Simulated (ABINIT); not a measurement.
# GaSe (R3m): zone-centre phonons, part 3 of 3

Aim: the zone-centre modes of GaSe (R3m).

ABINIT 10.8.3; DFT LDA, scalar-relativistic, plane waves, HGH norm-conserving pseudopotentials.

So far. Step 6 (Linear response at Γ): The acoustic modes at Γ come out as far as 2.4 cm⁻¹ from zero, where they should vanish, a small numerical error; the Born charges miss their sum rule by 0.44 e, too much: mesh or cutoff is short for the field response. Step 7 (Modes with the sum rule): Before neutrality was imposed the Born charges missed it by 0.44 e, so ε₀, the LO modes and the intensities above are not converged in mesh or cutoff. The relaxed cell has a = 3.676, c = 23.307 Å (conventional setting).

## (8) Sum rules set otherwise (asr 0)

Without the rule the raw error of the acoustic modes shows.

Input file anaddb.abi:

```
ddb_filepath "gamma_DDB"
output_file "anaddb.abo"
outdata_prefix "anaddb"
asr 0
chneut 0
enunit 2
eivec 1
nph1l 1
qph1l 0.0 0.0 0.0 1.0
dieflag 1
nph2l 3
qph2l 
    1.0 0.0 0.0 0.0
    0.0 0.0 1.0 0.0
    1.0 1.0 1.0 0.0
```

Input file mrgddb.in:

```
gamma_DDB
merged
2
dfpt_gammao_DS2_DDB
gso_DDB
```

Run with:

```bash
mrgddb < mrgddb.in > mrgddb.log
OMP_NUM_THREADS=1 anaddb anaddb.abi > anaddb.log
```

anaddb.abo, the main output file:

```text
[banners, grids, parts of the stress and lines that vanish by symmetry left out]
-outvars_anaddb: echo values of input variables ----------------------

 Flags :
[...]
Dielectric Tensor and Effective Charges
[...]
Effective charge tensors after
[...]
Phonon wavevector (reduced coordinates) :  0.00000  0.00000  0.00000
 Phonon energies in Hartree :
[...]
Phonon energies in meV     :
-  3.340285E-02  3.340297E-02  2.946121E-01  7.495618E+00  7.495618E+00
-  1.661934E+01  2.600642E+01  2.600642E+01  2.650245E+01  2.650245E+01
-  3.000175E+01  3.882697E+01
 Phonon frequencies in cm-1    :
-  2.694121E-01  2.694131E-01  2.376207E+00  6.045624E+01  6.045624E+01
-  1.340440E+02  2.097559E+02  2.097559E+02  2.137566E+02  2.137566E+02
-  2.419804E+02  3.131607E+02
 Phonon frequencies in Thz     :
-  8.076773E-03  8.076802E-03  7.123690E-02  1.812432E+00  1.812432E+00
-  4.018538E+00  6.288324E+00  6.288324E+00  6.408263E+00  6.408263E+00
-  7.254390E+00  9.388321E+00
 Phonon energies in Kelvin  :
-  3.876240E-01  3.876254E-01  3.418832E+00  8.698304E+01  8.698304E+01
-  1.928594E+02  3.017920E+02  3.017920E+02  3.075481E+02  3.075481E+02
-  3.481558E+02  4.505683E+02
[...]
-  1  0.00000000E+00  1.35812765E-03  0.00000000E+00
-     0.00000000E+00  0.00000000E+00  0.00000000E+00
-  2  0.00000000E+00  1.35834208E-03  0.00000000E+00
-     0.00000000E+00  0.00000000E+00  0.00000000E+00
-  3  0.00000000E+00  1.35810606E-03  0.00000000E+00
-     0.00000000E+00  0.00000000E+00  0.00000000E+00
-  4  0.00000000E+00  1.35835681E-03  0.00000000E+00
-     0.00000000E+00  0.00000000E+00  0.00000000E+00
[...]
-  1  1.35812765E-03  0.00000000E+00  0.00000000E+00
-     0.00000000E+00  0.00000000E+00  0.00000000E+00
-  2  1.35834208E-03  0.00000000E+00  0.00000000E+00
-     0.00000000E+00  0.00000000E+00  0.00000000E+00
-  3  1.35810606E-03  0.00000000E+00  0.00000000E+00
-     0.00000000E+00  0.00000000E+00  0.00000000E+00
-  4  1.35835681E-03  0.00000000E+00  0.00000000E+00
-     0.00000000E+00  0.00000000E+00  0.00000000E+00
[...]
-  1  1.36334643E-03  0.00000000E+00  0.00000000E+00
-     0.00000000E+00  0.00000000E+00  0.00000000E+00
-  2 -1.35595137E-03  0.00000000E+00  0.00000000E+00
-     0.00000000E+00  0.00000000E+00  0.00000000E+00
-  3  1.35392877E-03  0.00000000E+00  0.00000000E+00
-     0.00000000E+00  0.00000000E+00  0.00000000E+00
-  4 -1.36001869E-03  0.00000000E+00  0.00000000E+00
-     0.00000000E+00  0.00000000E+00  0.00000000E+00
[...]
-  1  0.00000000E+00 -1.36334643E-03  0.00000000E+00
-     0.00000000E+00  0.00000000E+00  0.00000000E+00
-  2  0.00000000E+00  1.35595137E-03  0.00000000E+00
-     0.00000000E+00  0.00000000E+00  0.00000000E+00
[...]
-     1         -0.000002    -0.219194     0.000000     0.219194
-     2         -0.219194     0.000002    -0.000000     0.219194
[...]
-     4          0.032863     0.000001     0.000000     0.032863
-     5          0.000001    -0.032863     0.000000     0.032863
[...]
-     7         -0.718746    -0.000001    -0.000000     0.718746
-     8         -0.000001     0.718746    -0.000000     0.718746
[...]
-   1     Real    0.0000E+00  3.5454E-07  0.0000E+00  2.9570E-12  0.0000E+00  0.0000E+00  3.5454E-07
[...]
-   2     Real    3.5454E-07  0.0000E+00  0.0000E+00 -2.9570E-12  0.0000E+00  0.0000E+00  3.5454E-07
[...]
-   4     Real    7.9702E-09  0.0000E+00  0.0000E+00  3.3734E-13  0.0000E+00  0.0000E+00  7.9702E-09
[...]
-   5     Real    0.0000E+00  7.9702E-09  0.0000E+00 -3.3734E-13  0.0000E+00  0.0000E+00  7.9702E-09
[...]
-   7     Real    3.8413E-06  0.0000E+00  0.0000E+00  4.4420E-12  0.0000E+00  0.0000E+00  3.8413E-06
[...]
-   8     Real    0.0000E+00  3.8413E-06  0.0000E+00 -4.4420E-12  0.0000E+00  0.0000E+00  3.8413E-06
[...]
-   9     Real    1.4159E-04  0.0000E+00  0.0000E+00  6.3609E-11  0.0000E+00  0.0000E+00  1.4159E-04
[...]
-  10     Real    0.0000E+00  1.4159E-04  0.0000E+00 -6.3609E-11  0.0000E+00  0.0000E+00  1.4159E-04
[...]
Phonon at Gamma, with non-analyticity in the
[...]
Phonon energies in Hartree :
[...]
Phonon energies in meV     :
[...]
-  3.075745E+01  3.882697E+01
 Phonon frequencies in cm-1    :
[...]
-  2.480756E+02  3.131607E+02
 Phonon frequencies in Thz     :
[...]
-  7.437119E+00  9.388321E+00
 Phonon energies in Kelvin  :
[...]
-  3.569254E+02  4.505683E+02
[...]
Phonon at Gamma, with non-analyticity in the
[...]
Phonon energies in Hartree :
[...]
Phonon energies in meV     :
[...]
-  3.088061E+01  3.882698E+01
 Phonon frequencies in cm-1    :
[...]
-  2.490689E+02  3.131607E+02
 Phonon frequencies in Thz     :
[...]
-  7.466899E+00  9.388322E+00
 Phonon energies in Kelvin  :
[...]
-  3.583546E+02  4.505684E+02
[...]
-  1  1.65869781E-03  0.00000000E+00  0.00000000E+00
-     0.00000000E+00  0.00000000E+00  0.00000000E+00
-  2  1.19321056E-03  0.00000000E+00  0.00000000E+00
-     0.00000000E+00  0.00000000E+00  0.00000000E+00
-  3 -1.47132600E-03  0.00000000E+00  0.00000000E+00
-     0.00000000E+00  0.00000000E+00  0.00000000E+00
-  4 -1.04696986E-03  0.00000000E+00  0.00000000E+00
-     0.00000000E+00  0.00000000E+00  0.00000000E+00
[...]
-  1  0.00000000E+00 -1.65869781E-03  0.00000000E+00
-     0.00000000E+00  0.00000000E+00  0.00000000E+00
-  2  0.00000000E+00 -1.19321056E-03  0.00000000E+00
-     0.00000000E+00  0.00000000E+00  0.00000000E+00
[...]
Phonon at Gamma, with non-analyticity in the
[...]
Phonon energies in Hartree :
[...]
Phonon energies in meV     :
-  3.340291E-02  2.945326E-01  5.842751E-01  7.495618E+00  7.496122E+00
-  1.661965E+01  2.600642E+01  2.601789E+01  2.650245E+01  2.903024E+01
-  3.083757E+01  3.882698E+01
 Phonon frequencies in cm-1    :
-  2.694126E-01  2.375566E+00  4.712497E+00  6.045624E+01  6.046030E+01
-  1.340465E+02  2.097559E+02  2.098484E+02  2.137566E+02  2.341447E+02
-  2.487218E+02  3.131607E+02
 Phonon frequencies in Thz     :
-  8.076788E-03  7.121767E-02  1.412771E-01  1.812432E+00  1.812554E+00
-  4.018613E+00  6.288324E+00  6.291097E+00  6.408263E+00  7.019481E+00
-  7.456491E+00  9.388321E+00
 Phonon energies in Kelvin  :
-  3.876247E-01  3.417909E+00  6.780231E+00  8.698304E+01  8.698889E+01
-  1.928630E+02  3.017920E+02  3.019250E+02  3.075481E+02  3.368820E+02
-  3.578551E+02  4.505684E+02
[...]
-  3 -8.82324218E-04 -8.82324439E-04 -6.18114677E-06
-     0.00000000E+00  0.00000000E+00  0.00000000E+00
-  4  9.24031953E-04  9.24032263E-04 -5.81304323E-06
-     0.00000000E+00  0.00000000E+00  0.00000000E+00
[...]
Direction                     Dielectric constant
[...]
0.00000   0.00000   1.00000      7.25563593
   1.00000   1.00000   1.00000     10.53890702
-
```

Run time: 0.51 s. Hardware: 1 thread of Arm Neoverse V2, shared host.

Read from the output:

| Item | Value |
| --- | --- |
| mean static dielectric constant | 10.54 |

Zone-centre frequencies as printed; negative means imaginary. Modes:

| mode | frequency (cm⁻¹) |
| --- | --- |
| 1 | 0.27 |
| 2 | 0.27 |
| 3 | 2.38 |
| 4 | 60.46 |
| 5 | 60.46 |
| 6 | 134 |
| 7 | 209.8 |
| 8 | 209.8 |
| 9 | 213.8 |
| 10 | 213.8 |
| 11 | 242 |
| 12 | 313.2 |

## (9) What came out

```yaml
space_group_after_relaxation: R3m
volume_per_atom: 22.7 Å³
highest_optical_zone_centre_mode_no_lo_to_term: 313.2 cm⁻¹
lowest_optical_zone_centre_mode: 60.5 cm⁻¹
highest_mode_moved_by_the_lo_to_term_probably_not_converged_in_the_k_mesh: 249.1 cm⁻¹
mean_high_frequency_dielectric_constant_probably_not_converged_in_the_k_mesh: 8.31
largest_born_charge_in_size_third_of_the_trace_probably_not_converged_in_the_k_mesh: 1.87 e
mean_static_dielectric_constant_probably_not_converged_in_the_k_mesh: 10.6
imaginary_optical_modes_at_the_zone_centre_no_q_mesh_in_this_session: none
```

At the LDA level the optical modes of GaSe (R3m) at the zone centre (no LO-TO term) run from 60 to 313 cm⁻¹. The base run prints -0.92 GPa, mostly the error of a finite basis; the relaxation, with a smoothed and higher cutoff, had brought the cell to rest. Along the directions run, the highest mode that the macroscopic field moves lies at 249 cm⁻¹. Lattice motion raises the mean dielectric constant from 8.305 to 10.55. The Born charges miss their sum rule by 0.44 e, a sign that the k mesh or the cutoff is short for the field response. ε∞, the Born charges and what follows from them are probably not converged in the k mesh. These are harmonic frequencies at zero temperature: anharmonic shifts and linewidths and thermal expansion are left out. The HGH files keep few electrons and have no core correction, which is cheap but rough for Ga. The structure comes from a database and need not be the phase that is stable at ambient conditions.

[Host names and launcher messages were left out of these logs when they were recorded.]

[Logs are printed without paths, hosts, clocks, repeated set-up lines and the standing remarks that a program may print on its own settings, such as how far it seeks lower states.]

[Hosts, paths, dates, database ids (printed as entryN), source tags and the programs' standing remarks are cut or masked in the printed files.]
